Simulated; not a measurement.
**Optical response of HfS2**

Wanted: where HfS2 starts to absorb, how strongly, and its refractive index.

Method: DFT, PBE, plane-wave PAW, default files, scalar-relativistic, independent-particle optical response without local fields.

Experimental background.

For HfS2, 1T octahedral layered (bulk crystal), “Stress-Tuned Optical Transitions in Layered 1T-MX2 (M= Hf, Zr, Sn; X= S, Se) Crystals” (2022, arxiv:2210.12074) quotes earlier work: band gap (fundamental indirect gap, quoted from earlier experiment) 1.96 eV [Literature value; other experiments cited in the same table give 1.80 and 1.87 eV.].

### Step 1. The starting structure

Symmetry: P-3m1, No. 164, trigonal system. Conventional cell: a = 3.640 Å, b = 3.640 Å, c = 6.056 Å, α = 90.00°, β = 90.00°, γ = 120.00°. Hf has 6 S at 2.54 Å nearest. S has 3 Hf at 2.54 Å nearest. Farther neighbours and most contacts between anions are not listed.

### Step 2. Ground state and bands

The self-consistent density comes first; it also tells whether there is a gap, which decides the occupations and the need for a Drude term.

This step: DFT, PBE, plane-wave PAW, default files, scalar-relativistic, ground state.

The input, input.yaml:

```yaml
crystal:
  lattice:
    - [3.63966418, 0.0, 0.0]
    - [-1.81983209, 3.1520416411, 0.0]
    - [0.0, 0.0, 6.05556247]
  atoms:
    - { symbol: Hf, position: [0.0, 0.0, 0.0] }
    - { symbol: S, position: [0.3333333333, 0.6666666667, 0.23604795] }
    - { symbol: S, position: [0.6666666667, 0.3333333333, 0.76395205] }
kpoints:
  mp_grid: { grid: [7, 7, 4] }
  band_path:
    path:
      - [[0.0, 0.0, 0.0], [0.5, 0.0, 0.0], [0.33333333, 0.33333333, 0.0], [0.0, 0.0, 0.0], [0.0, 0.0, 0.5], [0.5, 0.0, 0.5], [0.33333333, 0.33333333, 0.5], [0.0, 0.0, 0.5]]
      - [[0.5, 0.0, 0.5], [0.5, 0.0, 0.0]]
      - [[0.33333333, 0.33333333, 0.0], [0.33333333, 0.33333333, 0.5]]
    npoints: 6
scf:
  occupations: { method: fermi_dirac, width: 0.05 }
  n_extra_bands: 7
hamiltonian:
  xc: pbe
  pseudopotentials: { kind: paw }
output:
  forces: true
  stress: true
  populations: true
  write_bands: true
  write_density: true
  write_potential: true
  elf: true
  volumetric_format: npy
```

Started as:

```
$ dft run input.yaml --threads 4 --pin off --max-ram 8192MiB --backend cpu --events-out ev --progress --plain --runs-dir out
```

Numbers of over 12 decimals in the logs are rounded to 6 here.

Log:

```text
scf.n_extra_bands = 7 over 19 filled bands (N_el = 38.0): the run solves 26 bands
Engine: dft, x86_64-unknown-linux-gnu
Pseudopotentials: kind: paw
Pseudopotential: Hf, paw, valence charge 26, recommended cutoff 420 eV (normal), Hf.paw
Pseudopotential: S, paw, valence charge 6, recommended cutoff 420 eV (normal), S.paw
Functional definition: PBE
  parameter kappa = 0.804
  parameter beta = 0.066725
  exchange = pbe_x(kappa = kappa, mu = beta*pi^2/3)
  correlation = pbe_c(beta = beta)
Crystal: 3 atoms, lattice volume = 69.472 Å³
Basis set: ecut = 420 eV, 1317 PW (Γ), exchange–correlation on 50×50×90 points (8 copies of the dense FFT grid, shifted against one another)
Bands: 26, of which v1, the nominal top of the filled ones, is band 19 counted from 1 (18 counted from 0)
Symmetry: 12 space group operations
Space group: P-3m1 (ITA 164), of the structure as read, at distance tolerance 4.1e-5 Å
k-points: 28 of 196
Non-local potential: Hf, projectors of the file, l = 0: 3, l = 1: 2, l = 2: 2, l = 3: 3
Non-local potential: S, projectors of the file, l = 0: 2, l = 1: 2, l = 2: 2
PAW form: soft (Blöchl's): semilocal exchange-correlation on the pseudo side does not see the compensation charge
PAW one-centre angular grid: Hf, 590 points (default); XC on 64 Gauss nodes
PAW one-centre angular grid: S, 110 points (default); XC on 64 Gauss nodes
Initial density: superposition of atomic densities (neutral atoms: chi_scale 0, normalization atom), corrected by the library's trained network
Initial wavefunctions: pseudopotential atomic-orbital guess
Functional: x = pbe(κ = 0.804, μ = 0.219515), c = pbe(β = 0.066725)
SCF iter   1: F=—  HF=-17530.184855 eV  |F-HF|=—  |Δ(HF+E_count)|=         —  Δρ=1.33e-3  dr2=5.74e-4  ethr=1.77e-3  ⟨swp⟩=5.9  Hψ=3181  notcnv=0  defer=4
preconditioner: auto → Resta (q_TF=auto, 2.467 Å⁻¹)  ε∞=4.4  [insulator: Δε(μ)=1.227 eV  Ē_g=13.225 eV  σ=0.050 eV  W_gap=1.00  n_scr=22 (ndim 8)  ℏωp=24.4 eV  f_vac=0.109  D(μ)=0.00/eV (n_scr^D=0)  ε∞_Penn≈4.4]
SCF iter   2: F=—  HF=-17530.184287 eV  |F-HF|=—  |Δ(HF+E_count)|=   5.68e-4  Δρ=8.19e-4  dr2=2.75e-4  ethr=1.51e-6  ⟨swp⟩=2.8  Hψ=1519  notcnv=0  defer=20
SCF iter   3: F=—  HF=-17530.184660 eV  |F-HF|=—  |Δ(HF+E_count)|=   3.72e-4  Δρ=2.76e-4  dr2=1.60e-4  ethr=7.23e-7  ⟨swp⟩=2.4  Hψ=1175  notcnv=0  defer=20
SCF iter   4: F=—  HF=-17530.184629 eV  |F-HF|=—  |Δ(HF+E_count)|=   3.13e-5  Δρ=1.28e-4  dr2=3.19e-5  ethr=4.21e-7  ⟨swp⟩=2.2  Hψ=1090  notcnv=0  defer=20
SCF iter   5: F=—  HF=-17530.184607 eV  |F-HF|=—  |Δ(HF+E_count)|=   2.17e-5  Δρ=8.00e-5  dr2=9.68e-6  ethr=8.40e-8  ⟨swp⟩=3.0  Hψ=1147  notcnv=0  defer=20
SCF iter   6: F=—  HF=-17530.184605 eV  |F-HF|=—  |Δ(HF+E_count)|=   2.03e-6  Δρ=3.28e-5  dr2=1.59e-6  ethr=2.55e-8  ⟨swp⟩=2.6  Hψ=1258  notcnv=0  defer=20
SCF iter   7: F=—  HF=-17530.184605 eV  |F-HF|=—  |Δ(HF+E_count)|=   5.64e-7  Δρ=1.00e-5  dr2=1.49e-7  ethr=4.17e-9  ⟨swp⟩=2.0  Hψ=843  notcnv=0  defer=20
SCF iter   8: F=-17530.184606 eV  HF=-17530.184606 eV  |F-HF|=1.24e-10  |Δ(HF+E_count)|=   5.94e-8  Δρ=2.61e-6  dr2=9.11e-9  ethr=2.63e-10  ⟨swp⟩=13.2  Hψ=4790  notcnv=0
SCF 1 converged in 8 iterations: F = -17530.184606 eV  dr2 = 9.11e-9
  greatest PAW one-centre occupation: 0.999 electrons in one spin orbital (limit 2), on the Hf atom at site 0 (counted from 0), in its partial waves of l = 0
NSCF: frozen V_eff on 57 k-points
SCF converged after 8 iterations
Free energy (F): -17530.184606 eV
Harris-Foulkes:  -17530.184606 eV  (|F-HF|=1.24e-10)
Internal energy: -17530.184605 eV  (E = F + TS)
E sigma→0 (E₀):  -17530.184605 eV
Entropy (-TS):   -0.000001 eV (-0.000 meV/atom)
Fermi energy:    9.024072 eV
--- Per-component energies (eV) ---
  E_band       = -229.935690
  E_kinetic    = 634.552406
  E_local      = -8468.060094  (includes V_loc(G=0)·N_el)
  E_nonlocal   = -1186.852094
  E_hartree    = 3908.071890
  E_xc         = -494.161561
  E_vxc        = -440.859513  (∫ρ·V_xc dr)
  E_paw        = -8127.430720  (= ΣΔE_a)
  E_vpaw       = 1415.145726  (= ΣTr[D̂ρ^β])
  E_aug_tail   = 0.000002  (compensation charges beyond the density's cutoff)
  E_ewald      = -3796.304433
  E_smearing   = -0.000001  (= −TS)
  E_closure    = 0.000000  (closes the sum)
  Σ components = -17530.184606   (vs F -17530.184606, Δ=0.00e0)
--- Forces (eV/Å), atoms counted from 1 ---
  atom   1  Hf     0.00000000     0.00000000     0.00000000
  atom   2  S      0.00000000    -0.00000000     0.21379591
  atom   3  S      0.00000000     0.00000000    -0.21379591
  max |Σ_I F_I| component: 3.70e-17 eV/Å
--- Stress (GPa, compression-positive) ---
        1.616680       0.000000       0.000000
        0.000000       1.616680       0.000000
        0.000000       0.000000       2.404561
  P = ⅓ Tr σ = 1.8793 GPa (18.793 kbar)
--- Band table (eV; the first three rows and the last of 28) ---
  k-point 0: bands = [... 15 lower, 5.6562, 8.3627, 8.3861, 8.3861, 10.4394, 10.4394, 11.1233, 13.9363, ... 3 higher]
  k-point 1: bands = [... 15 lower, 5.6689, 7.6230, 8.3415, 8.3415, 10.4246, 10.4246, 11.2939, 14.1468, ... 3 higher]
  k-point 2: bands = [... 15 lower, 5.6820, 6.8325, 8.2974, 8.2974, 10.4096, 10.4096, 11.3771, 14.3096, ... 3 higher]
  k-point 27: bands = [... 15 lower, 5.3522, 6.2231, 6.6437, 6.9042, 11.0865, 11.5480, 12.3163, 14.0740, ... 3 higher]
--- Löwdin populations: 3 sites ---
  site symbol       q [e]
     0     Hf     25.2291
     1      S      6.3144
     2      S      6.3144
  spilling = 0.003741 (of n_electrons = 38.000000)
```

It took 0.57 s on 4 threads of AMD EPYC 9R45, shared host; peak memory 0.45 GiB.

Numbers from this step:

* free energy: -17530.1846 eV
* Fermi energy: 9.024 eV
* gap by band count: 1.231 eV
* electrons: 38
* symmetry operations: 12
* pressure: 1.879 GPa
* volume: 69.47 Å³
* gap on the path: 1.182 eV
* least direct gap on the path: 1.979 eV

There is a gap, 1.18 eV on the path, so no carriers' term is needed. The cell is left with a pressure of 1.9 GPa and forces up to 0.21 eV/Å, as it stands unrelaxed at this level.

The electronic bands at the labelled points (eV, zero at the Fermi level; v1 is the highest filled band, c1 the lowest empty one):

```csv
point,v4,v3,v2,v1,c1,c2,c3,c4
Γ,-3.37,-0.66,-0.64,-0.64,1.42,1.42,2.10,4.91
halfway,-3.19,-3.09,-1.59,-0.98,1.10,2.66,2.94,4.86
M,-3.05,-3.00,-2.35,-1.84,0.72,3.46,3.46,5.76
halfway,-3.07,-2.85,-2.70,-2.19,1.58,3.16,3.28,5.09
K,-4.06,-2.63,-2.63,-2.23,2.02,3.14,3.14,5.12
halfway,-3.58,-2.93,-2.21,-1.09,1.68,2.22,3.41,4.38
Γ,-3.37,-0.66,-0.64,-0.64,1.42,1.42,2.10,4.91
halfway,-3.35,-1.40,-0.68,-0.68,1.40,1.40,2.27,5.12
A,-3.34,-2.19,-0.73,-0.73,1.39,1.39,2.35,5.29
halfway,-3.10,-2.79,-1.58,-1.33,1.01,2.71,3.25,4.44
L,-3.16,-2.88,-1.67,-1.51,0.58,3.45,3.50,5.25
halfway,-3.08,-2.98,-2.40,-1.78,1.36,3.20,3.28,4.99
H,-4.21,-2.63,-2.37,-2.37,2.18,2.85,2.85,5.62
halfway,-3.16,-2.62,-2.26,-1.31,1.86,1.92,3.54,4.58
A,-3.34,-2.19,-0.73,-0.73,1.39,1.39,2.35,5.29
jump to L,-3.16,-2.88,-1.67,-1.51,0.58,3.45,3.50,5.25
halfway,-3.11,-2.92,-1.90,-1.75,0.67,3.45,3.48,5.32
M,-3.05,-3.00,-2.35,-1.84,0.72,3.46,3.46,5.76
jump to K,-4.06,-2.63,-2.63,-2.23,2.02,3.14,3.14,5.12
halfway,-4.14,-2.50,-2.50,-2.42,2.10,2.99,2.99,5.36
H,-4.21,-2.63,-2.37,-2.37,2.18,2.85,2.85,5.62
```

Electrostatic potential energy in the ac plane at fractional y = 0.000, with atoms of Hf within 0.2 Å of it. With pseudopotentials it is smooth inside the atoms' cores, unlike the true potential.

Values in eV, 23 rows by 14 columns, each cell a mean:
```
-28 -31 -31 -16  -2   6   9  10   9   4  -4 -22 -32 -30
-32 -31 -24  -9   1   7  10  10   9   6   0 -14 -27 -32
-24 -20 -12  -1   5   8   9  10   9   7   4  -4 -14 -22
 -5  -3   1   5   8   9   8   8   8   9   7   4   0  -4
  4   5   7   9   9   9   8   7   8   9   9   8   6   5
  9   9  10  11  11   9   8   7   8  10  11  11  10   9
 12  12  12  12  12  11   9   9  10  11  12  12  12  12
 13  13  13  13  13  12  11  11  11  12  13  13  13  13
 14  14  14  14  14  13  13  13  13  13  14  14  14  14
 14  14  14  14  14  14  14  14  14  14  14  14  14  14
 14  14  14  14  14  14  14  14  14  14  14  14  14  14
 14  14  14  14  14  14  14  14  14  14  14  14  14  14
 14  14  14  14  14  14  14  14  14  14  14  14  14  14
 14  14  14  14  14  13  13  13  13  14  14  14  14  14
 13  13  13  13  13  12  12  11  12  13  13  13  13  13
 12  12  12  12  12  11  10   9  10  11  12  13  12  12
 10  10  11  11  11  10   8   8   9  10  11  11  11  10
  6   6   8   9  10   9   8   7   8   9  10   9   7   6
 -3  -1   3   6   8   9   8   8   8   9   8   5   2  -2
-18 -14  -7   2   6   8   9   9   9   8   5  -1  -9 -16
-32 -30 -22  -7   2   7  10  10   9   6   1 -12 -25 -31
-30 -31 -30 -15  -1   6  10  10   9   5  -3 -21 -31 -31
-25 -30 -32 -19  -3   6   9  10   9   4  -6 -24 -32 -28
```
Atoms in or near the plane, at fractional coordinates: Hf at (0.00, 0.00).

ELF in the ac plane at fractional y = 0.000, with atoms of Hf within 0.2 Å of it. It is the smooth field of the valence electrons, not physical close to the nuclei.

Ten even steps from '0' (0.00) to '9' (0.84), each cell a mean:
```
99951123212799
99731355421589
76422577742246
21125888874111
00147899986310
00257899987410
00247899886310
00135788875210
00023566653100
00001222211000
00000000000000
00000000000000
00000112110000
00013455542100
00135788765210
00146899886310
00257899987410
00147899987310
11125889875211
54323688753235
99731356531479
99951133212699
99961122112799
```
Atoms in or near the plane, at fractional coordinates: Hf at (0.00, 0.00).

### Step 3. Spectrum

The spectrum is a sum over vertical transitions between filled and empty bands at the fixed density, so many empty bands are needed.

This step: DFT, PBE, plane-wave PAW, default files, scalar-relativistic, independent-particle optical response without local fields.

input.yaml, the sections that differ from step 2:

```yaml
kpoints:
  mp_grid: { grid: [7, 7, 4] }
scf:
  occupations: { method: fixed }
output:
  optics:
    e_range: [0, 22]
    de: 0.05
    sigma: 0.1
    nscf_kmesh: { grid: [12, 12, 5] }
    bands: { spectra_wanted_up_to: 22 }
# crystal, hamiltonian: as in step 2
```

Log:

```text
[...]
Crystal: 3 atoms, lattice volume = 69.472 Å³
Basis set: ecut = 420 eV, 1317 PW (Γ)
Bands: 23, of which v1, the nominal top of the filled ones, is band 19 counted from 1 (18 counted from 0)
Symmetry: 12 space group operations
[...]
k-points: 28 of 196
[...]
SCF iter   1: F=—  HF=-17530.184840 eV  |F-HF|=—  |Δ(HF+E_count)|=         —  Δρ=1.35e-3  dr2=6.19e-4  ethr=1.77e-3  ⟨swp⟩=5.0  Hψ=2441  notcnv=0  defer=52
[...]
SCF iter  10: F=-17530.184655 eV  HF=-17530.184655 eV  |F-HF|=7.28e-12  |Δ(HF+E_count)|=  1.71e-10  Δρ=4.75e-8  dr2=1.79e-12  ethr=1.00e-12  ⟨swp⟩=4.1  Hψ=2139  notcnv=0
SCF 1 converged in 10 iterations: F = -17530.184655 eV  dr2 = 1.79e-12
[...]
NSCF: frozen V_eff on 81 k-points
[...]
output.optics: what the bands over the 58 summed would add to eps1, eps2 and the energy-loss function is held between a lower and an upper bound (8 Lanczos steps). eps1, eps2 and their loss function (loss_summed_bands) are given on every row as the summed bands alone make them. Along an axis, on a row where the two bounds hold the loss function to about 1 % of the greater of itself and 0.5 % of |1/eps|, its cell (loss_completed) is given, with the completed eps1 and eps2 that it is formed of (a cell that is left empty reads nan in the table and null in the record). The two bounds hold it so along every axis on all 441 rows up to 22.000 eV. [rest of the remark cut]
SCF converged after 10 iterations
Free energy (F): -17530.184655 eV
[...]
Internal energy: -17530.184655 eV  (E = F + TS)
E sigma→0 (E₀):  -17530.184655 eV
Fermi energy:    8.409128 eV
[...]
--- Band table (eV; the first three rows and the last of 28) ---
  k-point 0: bands = [... 15 lower, 5.6562, 8.3626, 8.3861, 8.3861, 10.4394, 10.4394, 11.1234, 13.9363]
  k-point 1: bands = [... 15 lower, 5.6690, 7.6230, 8.3414, 8.3414, 10.4246, 10.4246, 11.2939, 14.1468]
  k-point 2: bands = [... 15 lower, 5.6820, 6.8325, 8.2974, 8.2974, 10.4096, 10.4096, 11.3771, 14.3096]
  k-point 27: bands = [... 15 lower, 5.3522, 6.2231, 6.6437, 6.9041, 11.0866, 11.5480, 12.3163, 14.0740]
```

Run time: 25 s. Hardware: 4 threads; peak memory 1.3 GiB; 96 s of CPU time.

This step gave:

| Quantity | Value |
| --- | --- |
| electronic dielectric constant ε∞, mean over x, y and z (by symmetry where fewer were run) | 9.305 |
| absorption onset, first axis (α over 10⁴ cm⁻¹, or the direct gap if that lies higher) | 1.919 eV |
| main peak of Im epsilon, first axis | 2.619 eV |
| photocurrent from vertical transitions in a film 500 nm thick on a perfect mirror (two passes), AM1.5G, no front reflection, all carriers collected | 16.27 mA/cm² |
| least direct gap on the mesh | 1.919 eV |
| bands summed | 58 |
| spectra valid up to | 31.68 eV |
| program's estimate of the k-sum error in Im epsilon | 0.05 % |
| electrons in the f-sum | 22.17 |

The Im ε has structure finer than the step of the table below, so its rows give means over 0.5 eV, whole bins alone (the curve runs from 0 to 22 eV). Peaks (eV: height): E ∥ x or y 2.60: 29.0, 6.25: 10.7; E ∥ z 2.20: 5.67, 6.00: 8.53, 8.65: 8.87, 13.55: 3.37.

Im ε against photon energy; means over each step:

```csv
photon energy (eV),E ∥ x or y,E ∥ z
1.0,0,0
1.5,3.6e-4,0.00101
2.0,3.28,2.95
2.5,21.8,4.56
3.0,12.4,4.05
3.5,4.59,3.46
4.0,2.99,3.60
4.5,4.31,2.96
5.0,5.26,3.99
5.5,9.46,5.96
6.0,9.41,8.20
6.5,9.30,6.94
7.0,7.68,6.95
7.5,5.36,6.82
8.0,4.60,6.87
8.5,4.42,8.08
9.0,3.83,7.31
9.5,3.72,4.81
10.0,3.79,2.78
10.5,2.72,2.33
11.0,1.88,2.09
11.5,1.70,1.91
12.0,1.96,1.79
12.5,2.04,2.10
13.0,2.00,2.33
13.5,2.01,2.92
14.0,1.79,2.23
14.5,1.50,1.37
15.0,1.35,1.18
15.5,1.06,1.04
16.0,1.10,1.04
16.5,0.586,0.611
17.0,0.507,0.636
17.5,0.460,0.558
18.0,0.310,0.401
18.5,0.257,0.350
19.0,0.236,0.263
19.5,0.224,0.204
20.0,0.177,0.169
20.5,0.153,0.187
21.0,0.145,0.162
21.5,0.140,0.149
```

The Re ε by photon energy:

```csv
photon energy (eV),E ∥ x or y,E ∥ z
0.0,10.4,7.11
0.5,10.6,7.21
1.0,11.4,7.54
1.5,13.3,8.41
2.0,20.7,11.9
2.5,20.0,6.71
3.0,-3.30,6.02
3.5,0.256,6.01
4.0,3.76,5.59
4.5,6.16,5.94
5.0,8.11,7.38
5.5,6.05,7.37
6.0,3.42,5.14
6.5,0.306,3.01
7.0,-1.17,3.23
7.5,-1.97,2.34
8.0,-0.312,2.62
8.5,-0.890,1.32
9.0,-0.914,-2.17
9.5,-0.613,-2.52
10.0,-1.33,-2.65
10.5,-1.69,-1.42
11.0,-1.39,-1.05
11.5,-0.439,-0.645
12.0,-0.336,-0.0875
12.5,-0.618,-0.109
13.0,-0.437,-0.105
13.5,-0.635,-0.0730
14.0,-0.762,-1.61
14.5,-0.812,-1.31
15.0,-0.760,-0.814
15.5,-0.779,-0.777
16.0,-0.824,-0.940
16.5,-0.756,-0.598
17.0,-0.472,-0.420
17.5,-0.404,-0.439
18.0,-0.281,-0.283
18.5,-0.158,-0.211
19.0,-0.00703,-0.0832
19.5,0.0352,-0.0106
20.0,0.108,0.134
20.5,0.190,0.188
21.0,0.271,0.253
21.5,0.304,0.322
22.0,0.365,0.390
```

The loss function −Im 1/ε at q → 0 has structure finer than the step of the table below, so its rows give means over 1 eV, whole bins alone (the curve runs from 0 to 22 eV). Peaks (eV: height): E ∥ x or y 19.8: 4.51; E ∥ z 19.6: 5.32.

Table of loss function −Im 1/ε at q → 0 by energy loss; means over each step:

```csv
energy loss (eV),E ∥ x or y,E ∥ z
1,0,0
2,0.00805,0.0274
3,0.0961,0.0729
4,0.147,0.0760
5,0.0724,0.0590
6,0.0934,0.0889
7,0.129,0.124
8,0.206,0.133
9,0.245,0.128
10,0.242,0.213
11,0.387,0.390
12,0.492,0.512
13,0.480,0.429
14,0.476,0.321
15,0.554,0.544
16,0.612,0.650
17,1.03,1.07
18,1.84,1.61
19,3.98,3.34
20,3.85,3.91
21,1.69,1.82
```

Values under 1 per cm are given as 1. Absorption coefficient against photon energy:

```csv
photon energy (eV),E ∥ x or y (1/cm),E ∥ z (1/cm)
0.000,1,1
0.500,1,1
1.000,1,1
1.500,1,1
2.000,40224,87670
2.500,6.0e5,2.1e5
3.000,8.3e5,2.5e5
3.500,5.1e5,2.4e5
4.000,2.9e5,3.0e5
4.500,4.0e5,2.6e5
5.000,4.1e5,3.6e5
5.500,9.0e5,5.4e5
6.000,1.1e6,9.4e5
6.500,1.4e6,9.8e5
7.000,1.5e6,1.1e6
7.500,1.5e6,1.2e6
8.000,1.3e6,1.2e6
8.500,1.4e6,1.6e6
9.000,1.4e6,2.1e6
9.500,1.4e6,1.9e6
10.000,1.7e6,1.8e6
10.500,1.7e6,1.5e6
11.000,1.5e6,1.5e6
11.500,1.2e6,1.4e6
12.000,1.3e6,1.1e6
12.500,1.5e6,1.3e6
13.000,1.5e6,1.5e6
13.500,1.6e6,1.8e6
14.000,1.7e6,2.1e6
14.500,1.7e6,1.9e6
15.000,1.6e6,1.6e6
15.500,1.6e6,1.6e6
16.000,1.7e6,1.8e6
16.500,1.5e6,1.4e6
17.000,1.3e6,1.3e6
17.500,1.3e6,1.3e6
18.000,1.1e6,1.1e6
18.500,9.0e5,1.0e6
19.000,6.7e5,8.2e5
19.500,6.1e5,6.4e5
20.000,4.5e5,3.9e5
20.500,3.4e5,4.1e5
21.000,2.8e5,3.3e5
21.500,2.7e5,2.9e5
22.000,2.1e5,2.6e5
```

The refractive index n and extinction k by photon energy:

```csv
photon energy (eV),"n, E ∥ x or y","k, E ∥ x or y","n, E ∥ z","k, E ∥ z"
0,3.23,0,2.67,0
2,4.55,0.198,3.47,0.432
4,2.06,0.706,2.48,0.734
6,2.55,1.75,2.75,1.55
8,1.44,1.54,2.22,1.52
10,1.19,1.65,0.710,1.78
12,0.886,1.06,0.896,0.944
14,0.783,1.17,0.746,1.47
16,0.562,1.07,0.545,1.11
18,0.258,0.590,0.319,0.620
20,0.396,0.221,0.414,0.193
22,0.611,0.0938,0.636,0.117
```

From ε follow the optical constants at some laser and lamp lines:

```csv
wavelength (nm),n xy,k xy,R (%) xy,1/α xy,n z,k z,R (%) z,1/α z
1064,3.44,0.000,30.2,over 1 mm,2.78,0.000,22.2,over 1 mm
800,3.68,0.000,32.8,over 1 mm,2.93,0.000,24.1,over 1 mm
633,4.42,0.117,39.8,430 nm,3.45,0.304,30.6,165 nm
532,5.02,1.373,47.3,31 nm,2.89,0.903,27.5,47 nm
450,3.23,3.596,58.1,10.0 nm,2.71,0.739,24.3,48 nm
365,1.54,1.695,34.0,17 nm,2.53,0.667,21.5,44 nm
193,2.21,2.123,40.3,7.2 nm,2.31,1.528,30.5,10 nm
```

Rows near the edge hang on the gap, which this functional as a rule makes too small, and phonon-assisted absorption is left out.

At 1064 nm the birefringence n(z) − n(x) is -0.657: the crystal is uniaxial negative at this level.

The f-sum over the summed bands holds 22.2 of the cell's 38 electrons outside the frozen cores, 22 of which lie in bands more than 12 eV below the Fermi level, whose transitions come at higher energies. Up to 22 eV the strength has a mean oscillator energy of 5.7 eV, well above the main peak, so higher transitions carry much of it.

(Continued in part 2 of 2.)

[Logs are printed without paths, hosts, clocks, repeated set-up lines and the standing remarks that a program may print on its own settings, such as how far it seeks lower states.]

[Hosts, paths, dates, database ids (printed as entryN), source tags and the programs' standing remarks are cut or masked in the printed files.]
